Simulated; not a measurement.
# BiOBr (P4/nmm): the gap up the ladder of methods

Wanted: a ladder of band gaps for BiOBr (P4/nmm), from density functionals to G0W0.

Method: density functionals, hybrids and G0W0, plane waves, PAW.

Most raw output is cut from this account.

The database entry behind the starting cell differs from later determinations by our own check (0.1 to 0.3 % short, probably kX units), so it need not match the best structure at ambient conditions.

In doubt: masses and optical values from hybrid runs of this build are listed as unsure (step 8), which bears on the screening that GW takes from such a start.

## (1) The starting structure

It takes space group P4/nmm (No. 129, tetragonal). Conventional cell: a = 3.916 Å, b = 3.916 Å, c = 8.077 Å, α = 90.00°, β = 90.00°, γ = 90.00°. Nearest to Bi lie 4 O at 2.32 Å and 4 Br at 3.18 Å. Nearest to Br lie 4 Bi at 3.18 Å. Nearest to O lie 4 Bi at 2.32 Å. Farther neighbours and most contacts between anions are not listed.

Coordinates:

```cif
data_structure
_symmetry_space_group_name_H-M 'P4/nmm:1'
_symmetry_Int_Tables_number 129
_cell_length_a 3.9160
_cell_length_b 3.9160
_cell_length_c 8.0770
_cell_angle_alpha 90.000
_cell_angle_beta 90.000
_cell_angle_gamma 90.000
_cell_volume 123.86
loop_
_atom_site_label
_atom_site_type_symbol
_atom_site_symmetry_multiplicity
_atom_site_Wyckoff_symbol
_atom_site_fract_x
_atom_site_fract_y
_atom_site_fract_z
_atom_site_occupancy
Bi1 Bi 2 c 0.00000 0.50000 0.15400 1
Br1 Br 2 c 0.00000 0.50000 0.65300 1
O1 O 2 a 0.00000 0.00000 0.00000 1
```

The cell and positions come from the Crystallography Open Database and are kept as given unless a step says otherwise. Spin-orbit coupling is left out unless a step names it. The default PAW set here is soft_2. Its files were made with PBE.

## (2) LDA on the 6×6×4 mesh

Levels along a band path and on the mesh show where this functional puts the band edges.

This step: DFT, LDA, plane waves, PAW.

Contents of input.yaml:

```yaml
crystal:
  lattice:
    - [3.916, 0.0, 0.0]
    - [0.0, 3.916, 0.0]
    - [0.0, 0.0, 8.077]
  atoms:
    - { symbol: Bi, position: [0.0, 0.5, 0.154] }
    - { symbol: Bi, position: [0.5, 0.0, 0.846] }
    - { symbol: Br, position: [0.0, 0.5, 0.653] }
    - { symbol: Br, position: [0.5, 0.0, 0.347] }
    - { symbol: O, position: [0.0, 0.0, 0.0] }
    - { symbol: O, position: [0.5, 0.5, 0.0] }
kpoints:
  mp_grid: { grid: [6, 6, 4] }
  band_path:
    path:
      - [[0.0, 0.0, 0.0], [0.0, 0.5, 0.0], [0.5, 0.5, 0.0], [0.0, 0.0, 0.0], [0.0, 0.0, 0.5], [0.0, 0.5, 0.5], [0.5, 0.5, 0.5], [0.0, 0.0, 0.5]]
      - [[0.0, 0.5, 0.0], [0.0, 0.5, 0.5]]
      - [[0.5, 0.5, 0.0], [0.5, 0.5, 0.5]]
    npoints: 10
hamiltonian:
  xc: lda
scf:
  occupations: { method: fermi_dirac, width: 0.02 }
  n_extra_bands: 6
output:
  eigenvalues: true
  forces: true
  stress: true
  write_density: true
  write_potential: true
  elf: true
  volumetric_format: npy
```

On the command line:

```
$ dft run input.yaml --threads 3 --pin off --max-ram 64512MiB --backend cuda --events-out ev --progress --plain --runs-dir out --devices 1 --max-vram 24GiB  # rebuilt from the run's record
```

Elapsed: 2.9 s, on 1 × NVIDIA H100 80GB HBM3 (shared by 3 runs) with 3 threads of AMD EPYC 7R13 (Zen 3), shared host; peak memory 1 GiB; 3.7 s of CPU time.

Numbers from this step:

```yaml
pressure: -2.566 GPa
filled_bands: 28
gap: 2.039 eV
valence_top_at: k = (0.000, 0.400, 0.500)
conduction_bottom_at: k = (0.000, 0.000, 0.400)
least_direct_gap: 2.214 eV
```

Over mesh and path the gap is 2.039 eV, from k = (0.000, 0.400, 0.500) to k = (0.000, 0.000, 0.400). The least direct gap found is 2.214 eV, at k = (0.000, 0.000, 0.500). On the 6×6×4 mesh alone the same run gives 2.110 eV, so that mesh misses an edge of LDA: 2.110 − 2.039 = +0.071 eV.

## (3) LDA+SOC on the 6×6×4 mesh

This run has two-component orbitals with spin-orbit coupling.

This step: DFT, LDA with spin-orbit coupling, plane waves, PAW.

input.yaml, the sections that differ from step 2:

```yaml
kpoints:
  mp_grid: { grid: [6, 6, 4] }
  band_path:
    path:
      - [0.0, 0.0, 0.0]
      - [0.0, 0.5, 0.0]
      - [0.5, 0.5, 0.0]
      - [0.0, 0.0, 0.5]
      - [0.0, 0.5, 0.5]
      - [0.5, 0.5, 0.5]
      - [0.0, 0.4, 0.5]
      - [0.0, 0.0, 0.4]
    npoints: 1
scf:
  occupations: { method: fixed }
  n_extra_bands: 12
magnetization:
  noncollinear: true
  spin_orbit: true
output:
  eigenvalues: true
  forces: true
  stress: true
# crystal, hamiltonian: as in step 2
```

Run time: 5.2 s. Hardware: 1 × NVIDIA H100 80GB HBM3 (shared by 3 runs) with 3 threads; peak memory 1 GiB.

This step gave:

```
pressure             : -2.166 GPa
gap                  : 1.698 eV
valence top at       : k = (0.000, 0.400, 0.500)
conduction bottom at : k = (0.000, 0.000, 0.400)
least direct gap     : 1.838 eV
```

Over mesh and listed points the gap is 1.698 eV, from k = (0.000, 0.400, 0.500) to k = (0.000, 0.000, 0.400). The least direct gap found is 1.838 eV, at k = (0.000, 0.000, 0.500). On the 6×6×4 mesh alone the same run gives 1.786 eV, so that mesh misses an edge of LDA+SOC: 1.786 − 1.698 = +0.088 eV. LDA+SOC against LDA: 1.698 − 2.039 = −0.341 eV, with the same mesh, set of files (read in its fully relativistic form for the spin-orbit run) and cutoff, and both edges at the same k points. The spin-orbit run sees mesh and listed points alone, so its gap is an upper bound: the coupling can move an edge off these points, and the change over the zone, its sign included where it is small, is not known.

## (4) r2SCAN on the 6×6×4 mesh

r2SCAN is a meta-GGA: it depends on the kinetic-energy density as well as on the density and its gradient.

This step: DFT, r2SCAN, plane waves, PAW.

input.yaml, as its differences from that of step 3:

```diff
@@ -26,9 +26,6 @@
 hamiltonian:
-  xc: lda
+  xc: r2scan
 scf:
   occupations: { method: fixed }
-  n_extra_bands: 12
-magnetization:
-  noncollinear: true
-  spin_orbit: true
+  n_extra_bands: 6
 output:
```

It took 3.5 s on 1 × NVIDIA H100 80GB HBM3 (shared by 3 runs) with 3 threads; peak memory 1.1 GiB; 4.1 s of CPU time.

This step gave:

```yaml
pressure: 1.466 GPa
gap: 2.546 eV
valence_top_at: k = (0.000, 0.400, 0.500)
conduction_bottom_at: Z
least_direct_gap: 2.760 eV
```

Over mesh and listed points the gap is 2.546 eV, from k = (0.000, 0.400, 0.500) to k = (0.000, 0.000, 0.500). The least direct gap found is 2.760 eV, at k = (0.000, 0.000, 0.500). On the 6×6×4 mesh alone the same run gives 2.601 eV, so that mesh misses an edge of r2SCAN: 2.601 − 2.546 = +0.055 eV. r2SCAN against LDA: 2.546 − 2.039 = +0.507 eV. The runs also differ in plane-wave cutoff (420 eV and 500 eV), and the conduction bottom lies at another k point, so how much of this comes from the functional alone is not known.

## (5) HSE06 on the 4×4×2 mesh

HSE06 mixes in a quarter of exact exchange at short range.

This step: DFT, HSE06, plane waves, PAW.

input.yaml, as its differences from that of step 4:

```diff
@@ -13,3 +13,3 @@
 kpoints:
-  mp_grid: { grid: [6, 6, 4] }
+  mp_grid: { grid: [4, 4, 2] }
   band_path:
@@ -26,3 +26,3 @@
 hamiltonian:
-  xc: r2scan
+  xc: hse06
 scf:
@@ -32,3 +32 @@
   eigenvalues: true
-  forces: true
-  stress: true
```

Run time: 9.5 s. Hardware: 1 × NVIDIA H100 80GB HBM3 (shared by 3 runs) with 3 threads; peak memory 1.3 GiB.

This step gave:

```yaml
gap: 3.035 eV
valence_top_at: k = (0.000, 0.400, 0.500)
conduction_bottom_at: Z
least_direct_gap: 3.279 eV
exact_exchange_fraction: 0.25
```

Over mesh and listed points the gap is 3.035 eV, from k = (0.000, 0.400, 0.500) to k = (0.000, 0.000, 0.500). The least direct gap found is 3.279 eV, at k = (0.000, 0.000, 0.500). On the 4×4×2 mesh alone the same run gives 3.192 eV, so that mesh misses an edge of HSE06: 3.192 − 3.035 = +0.157 eV. HSE06 against LDA: 3.035 − 2.039 = +0.996 eV. The runs also differ in mesh (6×6×4 and 4×4×2), and the conduction bottom lies at another k point, so how much of this comes from the functional alone is not known.

## (6) PBE0 on the 4×4×2 mesh

PBE0 mixes in a quarter of exact exchange at all distances.

This step: DFT, PBE0, plane waves, PAW.

input.yaml, as its differences from that of step 5:

```diff
@@ -26,3 +26,3 @@
 hamiltonian:
-  xc: hse06
+  xc: pbe0
 scf:
```

It took 34 s on 1 × NVIDIA H100 80GB HBM3 (shared by 3 runs) with 3 threads; peak memory 1.3 GiB.

Numbers from this step:

```yaml
gap: 3.708 eV
valence_top_at: k = (0.000, 0.400, 0.500)
conduction_bottom_at: Z
least_direct_gap: 3.959 eV
exact_exchange_fraction: 0.25
```

Over mesh and listed points the gap is 3.708 eV, from k = (0.000, 0.400, 0.500) to k = (0.000, 0.000, 0.500). The least direct gap found is 3.959 eV, at k = (0.000, 0.000, 0.500). On the 4×4×2 mesh alone the same run gives 3.874 eV, so that mesh misses an edge of PBE0: 3.874 − 3.708 = +0.166 eV. PBE0 against HSE06: 3.708 − 3.035 = +0.673 eV, with the same mesh, files and cutoff, and both edges at the same k points.

## (7) G0W0@LDA, 4×4×2 mesh, 1111 empty bands, screening to 250 eV

G0W0 replaces the xc potential by a self-energy built once from the orbitals of the start. Levels are corrected in the window of bands that the input names, at points of the mesh.

This step: G0W0 on LDA, plane waves, PAW.

Contents of input.yaml:

```yaml
crystal:
  lattice:
    - [3.916, 0.0, 0.0]
    - [0.0, 3.916, 0.0]
    - [0.0, 0.0, 8.077]
  atoms:
    - { symbol: Bi, position: [0.0, 0.5, 0.154] }
    - { symbol: Bi, position: [0.5, 0.0, 0.846] }
    - { symbol: Br, position: [0.0, 0.5, 0.653] }
    - { symbol: Br, position: [0.5, 0.0, 0.347] }
    - { symbol: O, position: [0.0, 0.0, 0.0] }
    - { symbol: O, position: [0.5, 0.5, 0.0] }
kpoints:
  mp_grid: { grid: [4, 4, 2] }
hamiltonian:
  xc: lda
scf:
  occupations: { method: fixed }
gw:
  n_empty_bands: 1111
  ecut_chi: 250.0
  qp_bands: [v2, c2]
  qp_kpoints: band_edges
  screening: { model: contour_deformation }
```

Wall time 57 s (1 × NVIDIA H100 80GB HBM3 (shared by 3 runs) with 3 threads); peak memory 3.9 GiB.

This step gave:

```yaml
bands_summed: 1139
rpa_eps_infinity_on_this_mesh_eigenvalues: 5.565, 7.516, 7.516
plane_waves_in_the_screening_matrix: 1109
g0w0_gap_over_the_corrected_points: 3.285 eV
k_of_the_valence_top: 0, -0.5, -0.5
k_of_the_conduction_bottom: 0, 0, -0.5
starting_gap_on_the_mesh: 2.159 eV
z_at_the_valence_top: 0.7527
z_at_the_conduction_bottom: 0.8045
least_direct_g0w0_gap_over_the_corrected_points: 3.487 eV
```

Over 10 of 12 irreducible mesh points the G0W0 gap is 3.285 eV, from k = (0.000, -0.500, -0.500) to k = (0.000, 0.000, -0.500). The LDA gap of this run on the mesh is 2.159 eV. The two states that bound the G0W0 gap lie that far apart at the start, so the correction of the gap is 3.285 − 2.159 = +1.126 eV.

## (8) G0W0@HSE06, 4×4×2 mesh, 1111 empty bands, screening to 250 eV

This step: G0W0 on HSE06, plane waves, PAW.

input.yaml, as its differences from that of step 7:

```diff
@@ -15,3 +15,3 @@
 hamiltonian:
-  xc: lda
+  xc: hse06
 scf:
```

Run time: 2.8 min. Hardware: 1 × NVIDIA H100 80GB HBM3 (shared by 3 runs) with 3 threads; peak memory 4.2 GiB; 4.2 min of CPU time.

Numbers from this step:

| Item | Value |
| --- | --- |
| bands summed | 1139 |
| RPA ε∞ on this mesh (eigenvalues) | 4.287, 5.543, 5.543 |
| plane waves in the screening matrix | 1109 |
| G0W0 gap over the corrected points | 3.753 eV |
| k of the valence top | 0, -0.5, -0.5 |
| k of the conduction bottom | 0, 0, -0.5 |
| starting gap on the mesh | 3.192 eV |
| Z at the valence top | 0.7886 |
| Z at the conduction bottom | 0.8312 |
| least direct G0W0 gap over the corrected points | 3.993 eV |

Over 10 of 12 irreducible mesh points the G0W0 gap is 3.753 eV, from k = (0.000, -0.500, -0.500) to k = (0.000, 0.000, -0.500). The HSE06 gap of this run on the mesh is 3.192 eV. The two states that bound the G0W0 gap lie that far apart at the start, so the correction of the gap is 3.753 − 3.192 = +0.561 eV. G0W0@HSE06 against G0W0@LDA with 1139 bands: 3.753 − 3.285 = +0.468 eV, with the same mesh, files and cutoffs, and both edges at the same k points.

## (9) G0W0@r2SCAN, 4×4×2 mesh, 1111 empty bands, screening to 250 eV

This step: G0W0 on r2SCAN, plane waves, PAW.

input.yaml, as its differences from that of step 8:

```diff
@@ -15,3 +15,3 @@
 hamiltonian:
-  xc: hse06
+  xc: r2scan
 scf:
```

Wall time 83 s (1 × NVIDIA H100 80GB HBM3 (shared by 3 runs) with 3 threads); peak memory 4.2 GiB; 2.8 min of CPU time.

Numbers from this step:

```
bands summed                                    : 1139
RPA ε∞ on this mesh (eigenvalues)               : 4.638, 6.166, 6.166
plane waves in the screening matrix             : 1109
G0W0 gap over the corrected points              : 3.492 eV
k of the valence top                            : 0, -0.5, -0.5
k of the conduction bottom                      : 0, 0, -0.5
starting gap on the mesh                        : 2.678 eV
Z at the valence top                            : 0.7714
Z at the conduction bottom                      : 0.8188
least direct G0W0 gap over the corrected points : 3.732 eV
```

Over 10 of 12 irreducible mesh points the G0W0 gap is 3.492 eV, from k = (0.000, -0.500, -0.500) to k = (0.000, 0.000, -0.500). The r2SCAN gap of this run on the mesh is 2.678 eV. The two states that bound the G0W0 gap lie that far apart at the start, so the correction of the gap is 3.492 − 2.678 = +0.814 eV. G0W0@r2SCAN against G0W0@HSE06 with 1139 bands: 3.492 − 3.753 = −0.261 eV. The runs also differ in plane-wave cutoff (420 eV and 500 eV), so how much of this comes from the start alone is not known.

## (10) Gap and time by level

Each gap is the least one over the points named; times are wall times on shared hosts, not benchmarks. A G0W0 time includes the run's own self-consistent start. Runs with listed points see these and the mesh alone, so an edge that moves elsewhere is missed. Rows marked * are further runs, not shown as steps, whose inputs differ from the G0W0 step on the same start in the columns given; solver thresholds can differ too. Symmetry makes (0.000, 0.000, 0.500) and (0.000, 0.000, -0.500) one point.

| level | mesh | files, cutoff | bands summed, screening | points | gap (eV) | valence top | conduction bottom | least direct gap (eV) | time |
| --- | --- | --- | --- | --- | --- | --- | --- | --- | --- |
| LDA | 6×6×4 | soft_2 PAW, 420 eV | - | mesh and path | 2.039 | (0.000, 0.400, 0.500) | (0.000, 0.000, 0.400) | 2.214 | 2.9 s |
| LDA+SOC | 6×6×4 | soft_2 PAW, 420 eV | - | mesh and listed points | 1.698 | (0.000, 0.400, 0.500) | (0.000, 0.000, 0.400) | 1.838 | 5.2 s |
| r2SCAN | 6×6×4 | soft_2 PAW, 500 eV | - | mesh and listed points | 2.546 | (0.000, 0.400, 0.500) | (0.000, 0.000, 0.500) | 2.760 | 3.5 s |
| HSE06 | 4×4×2 | soft_2 PAW, 420 eV | - | mesh and listed points | 3.035 | (0.000, 0.400, 0.500) | (0.000, 0.000, 0.500) | 3.279 | 9.5 s |
| PBE0 | 4×4×2 | soft_2 PAW, 420 eV | - | mesh and listed points | 3.708 | (0.000, 0.400, 0.500) | (0.000, 0.000, 0.500) | 3.959 | 34 s |
| G0W0@LDA* | 4×4×2 | soft_2 PAW, 420 eV | 210, 75 eV | 10 of 12 irreducible mesh points | 3.028 | (0.000, -0.500, 0.000) | (0.000, 0.000, -0.500) | 3.276 | 7.2 s |
| G0W0@LDA* | 4×4×2 | soft_2 PAW, 420 eV | 544, 150 eV | 10 of 12 irreducible mesh points | 3.197 | (0.000, -0.500, -0.500) | (0.000, 0.000, -0.500) | 3.428 | 15 s |
| G0W0@LDA | 4×4×2 | soft_2 PAW, 420 eV | 1139, 250 eV | 10 of 12 irreducible mesh points | 3.285 | (0.000, -0.500, -0.500) | (0.000, 0.000, -0.500) | 3.487 | 57 s |
| G0W0@HSE06 | 4×4×2 | soft_2 PAW, 420 eV | 1139, 250 eV | 10 of 12 irreducible mesh points | 3.753 | (0.000, -0.500, -0.500) | (0.000, 0.000, -0.500) | 3.993 | 2.8 min |
| G0W0@r2SCAN | 4×4×2 | soft_2 PAW, 500 eV | 1139, 250 eV | 10 of 12 irreducible mesh points | 3.492 | (0.000, -0.500, -0.500) | (0.000, 0.000, -0.500) | 3.732 | 83 s |

## (11) Summary of results

```yaml
lda_over_mesh_and_path: 2.039 eV
lda_soc_over_mesh_and_listed_points: 1.698 eV
r2scan_over_mesh_and_listed_points: 2.546 eV
hse06_over_mesh_and_listed_points: 3.035 eV
pbe0_over_mesh_and_listed_points: 3.708 eV
g0w0_lda_1139_bands_4x4x2_over_10_of_12_irreducible_mesh_points: 3.285 eV
g0w0_hse06_over_10_of_12_irreducible_mesh_points: 3.753 eV
g0w0_r2scan_over_10_of_12_irreducible_mesh_points: 3.492 eV
known_limits: finite bands, screening cutoff and k mesh; no spin-orbit coupling in G0W0
```

**Reading.** The rows run from 1.698 eV (LDA+SOC) to 3.753 eV (G0W0@HSE06). They differ in mesh, plane-wave cutoff, bands and screening cutoff of G0W0 and the points over which the gap was sought as well as in level, so only pairs that share these are like for like. LDA+SOC against LDA: 1.698 − 2.039 = −0.341 eV, with the same mesh, set of files (read in its fully relativistic form for the spin-orbit run) and cutoff, and both edges at the same k points. The spin-orbit run sees mesh and listed points alone, so its gap is an upper bound: the coupling can move an edge off these points, and the change over the zone, its sign included where it is small, is not known. PBE0 against HSE06: 3.708 − 3.035 = +0.673 eV, with the same mesh, files and cutoff, and both edges at the same k points. G0W0@HSE06 against G0W0@LDA with 1139 bands: 3.753 − 3.285 = +0.468 eV, with the same mesh, files and cutoffs, and both edges at the same k points. G0W0@LDA (1139 bands, 4×4×2) moves the gap of its own start on the mesh by 3.285 − 2.159 = +1.126 eV, between the same two levels. Over mesh and path, LDA puts the valence top at k = (0.000, 0.400, 0.500) and conduction bottom at k = (0.000, 0.000, 0.400), where no G0W0 correction was computed. The G0W0 gap over the whole zone is therefore not known from this run; at its settings it can only be equal to or under the 3.285 eV found, and no correction is carried over from another point. For the start itself the gap is 2.039 eV over mesh and path and 2.159 eV on the mesh of the G0W0 run, in runs that differ in mesh (6×6×4 and 4×4×2). G0W0@HSE06 moves the gap of its own start on the mesh by 3.753 − 3.192 = +0.561 eV, between the same two levels. Over mesh and listed points, HSE06 puts the valence top at k = (0.000, 0.400, 0.500), where no G0W0 correction was computed. The G0W0 gap over the whole zone is therefore not known from this run; at its settings it can only be equal to or under the 3.753 eV found, and no correction is carried over from another point. For the start itself the gap is 3.035 eV over mesh and listed points and 3.192 eV on the mesh of the G0W0 run. G0W0@r2SCAN moves the gap of its own start on the mesh by 3.492 − 2.678 = +0.814 eV, between the same two levels. Over mesh and listed points, r2SCAN puts the valence top at k = (0.000, 0.400, 0.500), where no G0W0 correction was computed. The G0W0 gap over the whole zone is therefore not known from this run; at its settings it can only be equal to or under the 3.492 eV found, and no correction is carried over from another point. For the start itself the gap is 2.546 eV over mesh and listed points and 2.678 eV on the mesh of the G0W0 run, in runs that differ in mesh (6×6×4 and 4×4×2). What spin-orbit coupling does to the G0W0 levels was not computed, so no sum with the G0W0 gap is formed. For G0W0@LDA: from 210 bands and 75 eV to 1139 bands and 250 eV the gap moves by 3.285 − 3.028 = +0.257 eV (rung by rung 3.028, 3.197, 3.285 eV); bands and screening cutoff rise together, so their parts are not told apart. The states that bound the gap change along the series, so no limit is drawn and it is not known. The other G0W0 rows are shown at one basis each (1139 bands), so their distance from the limit is not known here. The G0W0 runs are scalar-relativistic. No pair of G0W0 runs that differ in the mesh alone is shown (4×4×2 is a supercell whose nearest images lie 16 Å apart), so the error from the mesh is not known here. G0W0@LDA runs of this series with other atomic data on the same mesh, not shown as steps, give 3.319 eV (hard PAW, 930 eV, 1693 bands, screening to 325 eV); where bands and cutoffs differ too, the part of the files is not isolated.

[Paths, hosts, dates, memory and timing lines, banners, echoed tables and standing remarks are left out of the program output.]

[Logs are printed without paths, hosts, clocks, repeated set-up lines and the standing remarks that a program may print on its own settings, such as how far it seeks lower states.]

[Runs of the session that timed out or met a known fault of the program may be left out.]

[Cells called generated may have been cut or substituted from an entry of the Crystallography Open Database or the Materials Project.]

[Hosts, paths, dates, database ids (printed as entryN), source tags and the programs' standing remarks are cut or masked in the printed files.]

[Where an RPA ε∞ is given, it is that of the G0W0 mesh and is not shown converged in it. Names of k-points follow the symmetry that the program found, which can be lower than the space group named. Band edges on a path are those of the sampled points; other points can move an edge, and change direct to indirect where valleys lie close.]

[Hybrid gaps are those of their k-mesh and are not shown converged in it.]
